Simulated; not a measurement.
**Optical spectrum of SnI2 (model structure), level by level**

How far do the settings move the optical read-outs of SnI2 (model structure)? The cell was made here by substitution or stacking, whether or not such a phase is known.

Program: an electronic-structure code. Level of theory: DFT, PBE, plane-wave PAW, default files, scalar-relativistic, independent-particle optical response without local fields. Results are calculated unless marked as measured.

### 1. Starting point

The cell holds 3 atoms: 2 I and 1 Sn. Its edges and angles: a = 4.307 Å, b = 4.307 Å, c = 30.882 Å, α = 90.0°, β = 90.0°, γ = 120.0°. All Ge replaced by Sn in a single layer of GeI2. Vacuum lies along c. The height across the vacuum is the one that the program set for its solve, not the one typed.

### 2. Relaxation

The structure was built or cut out here, so it is relaxed before any spectrum is computed.

This step: DFT, PBE, plane-wave PAW, default files, scalar-relativistic, relaxation.

File input.yaml:

```yaml
crystal:
  lattice:
    - [4.30744472, 0.0, 0.0]
    - [-2.15372236, 3.73035656, 0.0]
    - [0.0, 0.0, 19.395]
  atoms:
    - { symbol: I, position: [0.0, 0.0, 0.59128295] }
    - { symbol: I, position: [0.66666667, 0.33333333, 0.40871705] }
    - { symbol: Sn, position: [0.33333333, 0.66666667, 0.5] }
  periodic: [true, true, false]
kpoints:
  mp_grid: { grid: [7, 7, 1] }
scf:
  occupations: { method: fermi_dirac, width: 0.05 }
hamiltonian:
  xc: pbe
  pseudopotentials: { kind: paw }
output:
  forces: true
  stress: true
relax:
  f_tol: 0.02
  max_steps: 50
  cell: {}
```

Launch:

```bash
dft run input.yaml --threads 4 --pin off --max-ram 8192MiB --backend cpu --events-out ev --progress --plain --runs-dir out
```

Numbers of over 12 decimals in the logs are rounded to 6 here.

The program printed:

```text
[...]
F+E_penalty+E_count = -21051.62087098 eV   max|allowed force component| = 2.315e-3 eV/Å   (the final SCF, on the basis selected at the relaxed cell)
  cell:  # Å, volume = 560.2570 Å³
    - [4.576964, 0.0, 0]
    - [-2.288482, 3.963767, 0]
    - [0, 0, 30.881731261]
  atoms:
    - { symbol: I, position: [2.217392493831788e-18, 0, 0.373763] }
    - { symbol: I, position: [0.666667, 0.333333, 0.254279] }
    - { symbol: Sn, position: [0.333333, 0.666667, 0.314021] }
[key lines of the parts left out:]
SCF converged after 9 iterations
Free energy (F): -21051.620871 eV
Fermi energy:    -4.930691 eV
P = ½ c Tr σ = 0.0020 N/m
```

Elapsed: 9.2 s, on 4 threads of Intel Xeon Platinum 8488C (Sapphire Rapids), shared host; peak memory 0.95 GiB; 33 s of CPU time.

With the open boundary the program solves in a cell lengthened to 30.9 Å along the normal; volumes below are of that cell.

The steps of the relaxation:

```tsv
step	energy less that of the first step (eV)	largest force component (eV/Å)	volume (Å³)
1	0.0000	0.9497	496.22
2	-0.2325	0.0293	509.61
3	-0.2604	0.0253	525.02
4	-0.2842	0.0077	556.14
5	-0.2845	0.0018	560.26
6*	-0.2861	0.0023	560.26
```

Relaxation steps marked * repeat the geometry before them on a plane-wave basis chosen anew for their cell, so energy and pressure can jump there.

The run keeps the 12 symmetry operations that it works with, so distortions that break them were not tested.

```tsv
cell as run	before	after	change
a (Å)	4.307	4.577	+6.3 %
b (Å)	4.307	4.577	+6.3 %
```

The atoms that moved most (Å, along periodic axes as changes of fractional coordinates times the final cell, across vacuum about the mean position):

```tsv
atom	dx	dy	dz	length
I2	0.000	0.000	-0.075	0.075
I1	0.000	0.000	0.075	0.075
```

Final coordinates:

```xyz
3
Lattice="4.5770 0.0000 0.0000 -2.2885 3.9638 0.0000 0.0000 0.0000 30.8817" Properties=species:S:1:pos:R:3
I     0.0000    0.0000   11.5424
I     2.2885    1.3213    7.8526
Sn    0.0000    2.6425    9.6975
```

The relaxation ends with a largest force component of 0.0023 eV/Å.

### 3. Spectrum

The spectrum is a sum over vertical transitions between filled and empty bands at the fixed density, so many empty bands are needed.

This step: DFT, PBE, plane-wave PAW, default files, scalar-relativistic, independent-particle optical response without local fields.

File input.yaml:

```yaml
crystal:
  lattice:
    - [4.5769642946, 0.0, 0.0]
    - [-2.2884821473, 3.9637673513, 0.0]
    - [0.0, 0.0, 18.69]
  atoms:
    - { symbol: I, position: [0.0, 0.0, 0.5987125386] }
    - { symbol: I, position: [0.6666666667, 0.3333333333, 0.4012874614] }
    - { symbol: Sn, position: [0.3333333333, 0.6666666667, 0.5] }
kpoints:
  mp_grid: { grid: [7, 7, 1] }
scf:
  occupations: { method: fixed }
hamiltonian:
  xc: pbe
  pseudopotentials: { kind: paw }
output:
  optics:
    e_range: [0, 10]
    de: 0.05
    sigma: 0.15
    nscf_kmesh: { grid: [12, 12, 1] }
    bands: { spectra_wanted_up_to: 10 }
```

The program printed:

```text
[...]
Crystal: 3 atoms, lattice volume = 339.074 Å³
Basis set: ecut = 420 eV, 6657 PW (Γ)
Bands: 29, of which v1, the nominal top of the filled ones, is band 24 counted from 1 (23 counted from 0)
[...]
k-points: 8 of 49
[...]
SCF 1 converged in 9 iterations: F = -21051.620890 eV  dr2 = 6.77e-12
[...]
SCF converged after 9 iterations
Free energy (F): -21051.620890 eV
[...]
Fermi energy:    -1.998121 eV
[...]
(head of the table of spectra)
# eps_inf(xx yy zz) = 3.519044 3.519044 3.125727
# eps_inf_bands = all
# eps_inf_summed_bands(xx yy zz) = 3.467101 3.467101 3.074128
# eps_inf_completed(xx yy zz) = 3.519044 3.519044 3.125727
# k_sum = mesh_cells
# eps2_relative_error = 0.0009
# eps_inf_relative_error = 0.0038
# f_sum_n_eff(xx yy zz) = 19.336866 19.336866 19.340283 of n_electrons = 48.000000
# f_sum_n_eff_momentum_only(xx yy zz) = 15.495815 15.495815 15.532392
# n_bands = 58
# n_bands_set_by = photon_energy
# valid_up_to_ev = 14.217988
# evaluated_top_ev = 60.650000
# all_electron_strengths = true
# band_completion = completed
# lanczos_steps = 11
# wanted_up_to_ev = 10.000000
# change_inside_cells = 0.0015 (estimated)
```

The job ended after 19 s (4 threads; peak memory 1.1 GiB).

Read-outs, printed or worked out from the files:

| Quantity | Value |
| --- | --- |
| static polarisability along x | 3.747 Å |
| onset (0.5 % absorbance, or the direct gap if higher) | 2.439 eV |
| strongest absorbance peak | 3.903 eV |
| peak absorbance | 21.16 % |
| least direct gap on the mesh | 2.438 eV |
| bands summed | 58 |
| spectra valid up to | 14.22 eV |
| program's estimate of the k-sum error in Im epsilon | 0.09 % |
| electrons in the f-sum | 19.34 |

The absorbance of the free sheet, E ∥ x or y has structure finer than the step of the table below, so its rows give means over 0.5 eV, whole bins alone (the curve runs from 0 to 10 eV). Peaks (eV: height): 3.90: 21.2, 4.65: 14.6, 7.40: 14.0, 9.60: 9.65.

Absorbance of the free sheet, E ∥ x or y against photon energy; means over each step:

photon energy (eV), absorbance of the free sheet, E ∥ x or y (%) and a bar:
```
      2.0        0.0 
      2.5        1.2 ##
      3.0        9.6 ################
      3.5       17.5 #############################
      4.0       18.3 ##############################
      4.5       12.8 #####################
      5.0       10.9 ##################
      5.5        2.3 ####
      6.0        4.2 #######
      6.5        3.0 #####
      7.0        5.4 #########
      7.5       12.3 ####################
      8.0        9.8 ################
      8.5        7.8 #############
      9.0        7.7 #############
      9.5        9.1 ###############
```

### 4. Coarser mesh, 6×6×1

A change of the response mesh tests the sum over the zone.

input.yaml, as its differences from that of step 3:

```diff
@@ -21,3 +21,3 @@
     sigma: 0.15
-    nscf_kmesh: { grid: [12, 12, 1] }
+    nscf_kmesh: { grid: [6, 6, 1] }
     bands: { spectra_wanted_up_to: 10 }
```

The program printed:

```text
[...]
Crystal: 3 atoms, lattice volume = 339.074 Å³
Basis set: ecut = 420 eV, 6657 PW (Γ)
Bands: 29, of which v1, the nominal top of the filled ones, is band 24 counted from 1 (23 counted from 0)
[...]
k-points: 8 of 49
[...]
SCF 1 converged in 9 iterations: F = -21051.620890 eV  dr2 = 6.77e-12
[...]
SCF converged after 9 iterations
Free energy (F): -21051.620890 eV
[...]
Fermi energy:    -1.998121 eV
[...]
(head of the table of spectra)
# eps_inf(xx yy zz) = 3.518726 3.518726 3.125548
# eps_inf_bands = all
# eps_inf_summed_bands(xx yy zz) = 3.466937 3.466937 3.073677
# eps_inf_completed(xx yy zz) = 3.518726 3.518726 3.125548
# k_sum = mesh_cells
# eps2_relative_error = 0.0017
# eps_inf_relative_error = 0.0039
# f_sum_n_eff(xx yy zz) = 19.347231 19.347231 19.342615 of n_electrons = 48.000000
# f_sum_n_eff_momentum_only(xx yy zz) = 15.495980 15.495980 15.538892
# n_bands = 58
# n_bands_set_by = photon_energy
# valid_up_to_ev = 14.217988
# evaluated_top_ev = 60.650000
# all_electron_strengths = true
# band_completion = completed
# lanczos_steps = 12
# wanted_up_to_ev = 10.000000
# change_inside_cells = 0.0033 (estimated)
```

Elapsed: 9.7 s, on 4 threads; peak memory 1 GiB; 35 s of CPU time.

This step gave:

* static polarisability along x: 3.746 Å
* program's estimate of the k-sum error in Im epsilon: 0.17 %
* electrons in the f-sum: 19.35

The absorbance of the free sheet has structure finer than the step of the table below, so its rows give means over 0.25 eV, whole bins alone (the curve runs from 0 to 10 eV). Peaks (eV: height): base run 3.900: 21.2, 4.650: 14.6, 7.400: 14.0, 9.600: 9.65; coarser mesh, 6×6×1 3.900: 21.2, 4.650: 14.6, 7.400: 14.0, 9.600: 9.65.

The runs together. The absorbance of the free sheet by photon energy; means over each step:

```tsv
photon energy (eV)	base run (%)	coarser mesh, 6×6×1 (%)
2.00	5.6e-5	5.6e-5
2.25	0.0443	0.0443
2.50	1.04	1.04
2.75	3.32	3.32
3.00	9.78	9.78
3.25	15.2	15.2
3.50	17.5	17.5
3.75	19.8	19.8
4.00	19.3	19.3
4.25	12.8	12.8
4.50	12.7	12.7
4.75	13.7	13.7
5.00	11.6	11.6
5.25	5.77	5.78
5.50	1.59	1.59
5.75	3.33	3.32
6.00	4.50	4.50
6.25	3.18	3.18
6.50	2.89	2.90
6.75	3.51	3.51
7.00	4.98	4.98
7.25	9.78	9.78
7.50	13.0	13.0
7.75	11.1	11.1
8.00	9.90	9.91
8.25	8.38	8.38
8.50	7.93	7.93
8.75	7.06	7.07
9.00	7.73	7.73
9.25	8.41	8.41
9.50	9.34	9.34
9.75	8.74	8.74
```

The static polarisability stays at 3.75 Å, the least direct gap stays at 2.44 eV, the onset stays at 2.44 eV and the strongest peak stays at 3.90 eV, in 52 % of the base run's time.

### 5. Line width, 0.2 eV

The broadening is typed; it stands in for lifetimes and for the finite mesh, and it sets peak heights.

input.yaml, as its differences from that of step 4:

```diff
@@ -20,4 +20,4 @@
     de: 0.05
-    sigma: 0.15
-    nscf_kmesh: { grid: [6, 6, 1] }
+    sigma: 0.2
+    nscf_kmesh: { grid: [12, 12, 1] }
     bands: { spectra_wanted_up_to: 10 }
```

The program printed:

```text
[...]
Crystal: 3 atoms, lattice volume = 339.074 Å³
Basis set: ecut = 420 eV, 6657 PW (Γ)
Bands: 29, of which v1, the nominal top of the filled ones, is band 24 counted from 1 (23 counted from 0)
[...]
k-points: 8 of 49
[...]
SCF 1 converged in 9 iterations: F = -21051.620890 eV  dr2 = 6.77e-12
[...]
SCF converged after 9 iterations
Free energy (F): -21051.620890 eV
[...]
Fermi energy:    -1.998121 eV
[...]
(head of the table of spectra)
# eps_inf(xx yy zz) = 3.520572 3.520572 3.126599
# eps_inf_bands = all
# eps_inf_summed_bands(xx yy zz) = 3.469767 3.469767 3.076416
# eps_inf_completed(xx yy zz) = 3.520572 3.520572 3.126599
# k_sum = mesh_cells
# eps2_relative_error = 0.0007
# eps_inf_relative_error = 0.0038
# f_sum_n_eff(xx yy zz) = 19.485575 19.485575 19.489770 of n_electrons = 48.000000
# f_sum_n_eff_momentum_only(xx yy zz) = 15.564771 15.564771 15.602674
# n_bands = 59
# n_bands_set_by = photon_energy
# valid_up_to_ev = 14.347554
# evaluated_top_ev = 61.000000
# all_electron_strengths = true
# band_completion = completed
# lanczos_steps = 10
# wanted_up_to_ev = 10.000000
# change_inside_cells = 0.0010 (estimated)
```

Run time: 20 s. Hardware: 4 threads; peak memory 1.1 GiB.

This step gave:

| Quantity | Value |
| --- | --- |
| static polarisability along x | 3.749 Å |
| onset (0.5 % absorbance, or the direct gap if higher) | 2.438 eV |
| strongest absorbance peak | 3.873 eV |
| peak absorbance | 20.41 % |
| bands summed | 59 |
| spectra valid up to | 14.35 eV |
| program's estimate of the k-sum error in Im epsilon | 0.07 % |
| electrons in the f-sum | 19.49 |

The absorbance of the free sheet has structure finer than the step of the table below, so its rows give means over 0.25 eV, whole bins alone (the curve runs from 0 to 10 eV). Peaks (eV: height): base run 3.900: 21.2, 4.650: 14.6, 7.400: 14.0, 9.600: 9.65; line width, 0.2 eV 3.850: 20.4, 7.450: 13.1.

The runs together. Table of absorbance of the free sheet by photon energy; means over each step:

```tsv
photon energy (eV)	base run (%)	line width, 0.2 eV (%)
2.00	5.6e-5	0.00121
2.25	0.0443	0.103
2.50	1.04	1.11
2.75	3.32	3.64
3.00	9.78	9.70
3.25	15.2	14.9
3.50	17.5	17.5
3.75	19.8	19.7
4.00	19.3	18.9
4.25	12.8	13.4
4.50	12.7	12.8
4.75	13.7	13.5
5.00	11.6	11.3
5.25	5.77	6.06
5.50	1.59	2.03
5.75	3.33	3.28
6.00	4.50	4.32
6.25	3.18	3.26
6.50	2.89	2.97
6.75	3.51	3.56
7.00	4.98	5.20
7.25	9.78	9.75
7.50	13.0	12.6
7.75	11.1	11.2
8.00	9.90	9.88
8.25	8.38	8.49
8.50	7.93	7.89
8.75	7.06	7.19
9.00	7.73	7.70
9.25	8.41	8.45
9.50	9.34	9.23
9.75	8.74	8.62
```

The static polarisability stays at 3.75 Å, the least direct gap stays at 2.44 eV, the onset stays at 2.44 eV and the strongest peak goes from 3.90 to 3.87 eV, at about the same cost.

### 6. One more variant

In this try the input is made faulty on purpose, to show what that does.

input.yaml, as its differences from that of step 5:

```diff
@@ -13,2 +13,4 @@
   occupations: { method: fixed }
+  n_extra_bands: 2
+  max_iter: 60
 hamiltonian:
@@ -20,4 +22,4 @@
     de: 0.05
-    sigma: 0.2
+    sigma: 0.15
     nscf_kmesh: { grid: [12, 12, 1] }
-    bands: { spectra_wanted_up_to: 10 }
+    bands: scf
```

The program printed:

```text
[...]
Crystal: 3 atoms, lattice volume = 339.074 Å³
Basis set: ecut = 420 eV, 6657 PW (Γ)
Bands: 26, of which v1, the nominal top of the filled ones, is band 24 counted from 1 (23 counted from 0)
Symmetry: 12 space group operations
[...]
k-points: 8 of 49
[...]
SCF iter   1: F=—  HF=-21051.620880 eV  |F-HF|=—  |Δ(HF+E_count)|=         —  Δρ=7.24e-4  dr2=6.54e-3  ethr=1.77e-3  ⟨swp⟩=5.2  Hψ=790  notcnv=0
[...]
SCF iter  10: F=-21051.620890 eV  HF=-21051.620890 eV  |F-HF|=2.18e-11  |Δ(HF+E_count)|=  5.09e-11  Δρ=1.23e-8  dr2=4.99e-13  ethr=1.00e-12  ⟨swp⟩=3.9  Hψ=600  notcnv=0
SCF 1 converged in 10 iterations: F = -21051.620890 eV  dr2 = 4.99e-13
[...]
NSCF: frozen V_eff on 19 k-points
[...]
SCF converged after 10 iterations
Free energy (F): -21051.620890 eV
[...]
Internal energy: -21051.620890 eV  (E = F + TS)
E sigma→0 (E₀):  -21051.620890 eV
Fermi energy:    -1.998120 eV
[...]
--- Band table (eV; the first three rows and the last of 8) ---
  k-point 0: bands = [... 20 lower, -3.1438, -2.9678, -2.9678, -2.3849, 0.0530, 0.9215]
  k-point 1: bands = [... 20 lower, -3.4083, -3.2730, -2.9145, -2.0477, 0.4835, 0.9975]
  k-point 2: bands = [... 20 lower, -3.7755, -3.2280, -2.9743, -2.1922, 0.7279, 1.4289]
  k-point 7: bands = [... 20 lower, -4.3381, -3.3670, -3.1745, -2.1051, 1.4077, 1.6058]
```

Run time: 13 s. Hardware: 4 threads; peak memory 1 GiB; 50 s of CPU time.

Reading the cycles: dr2 is the Hartree energy of the density residual (eV), the measure of convergence; HF is the Harris–Foulkes estimate of the energy, which meets the free energy F at convergence.

The run finished. A setting was moved off its sound value on purpose, so it serves as a test and not as the result.

The fault put into the input: too few empty bands for the window (output.optics.bands = "scf" and scf.n_extra_bands = 2).

The base run's input doesn't have this fault.

The static polarisability goes from 3.75 to 2.42 Å, the least direct gap stays at 2.44 eV and the onset stays at 2.44 eV, in 72 % of the base run's time.

The runs together. Absorbance of the free sheet against photon energy; read off at these points:

```tsv
photon energy (eV)	sound run (%)	this run (%)
2.000	0	2.2e-6
2.250	0.0131	0.0139
2.500	0.964	-
2.750	3.05	-
3.000	9.93	-
3.250	15.4	-
3.500	17.5	-
3.750	19.7	-
3.900	21.2	-
4.000	19.9	-
4.250	12.3	-
4.500	12.6	-
4.650	14.6	-
4.750	14.0	-
5.000	12.0	-
5.250	5.49	-
5.500	1.31	-
5.750	3.30	-
5.900	5.26	-
6.000	4.60	-
6.250	3.14	-
6.500	2.82	-
6.750	3.50	-
7.000	4.88	-
7.250	9.66	-
7.400	14.0	-
7.500	13.2	-
7.750	11.1	-
8.000	9.96	-
8.250	8.23	-
8.500	7.94	-
8.750	6.97	-
9.000	7.81	-
9.250	8.34	-
9.500	9.41	-
9.600	9.65	-
9.750	8.87	-
10.000	6.49	-
```

[end of part 1 of 2]

[Logs are printed without paths, hosts, clocks, repeated set-up lines and the standing remarks that a program may print on its own settings, such as how far it seeks lower states.]

[Hosts, paths, dates, database ids (printed as entryN), source tags and the programs' standing remarks are cut or masked in the printed files.]
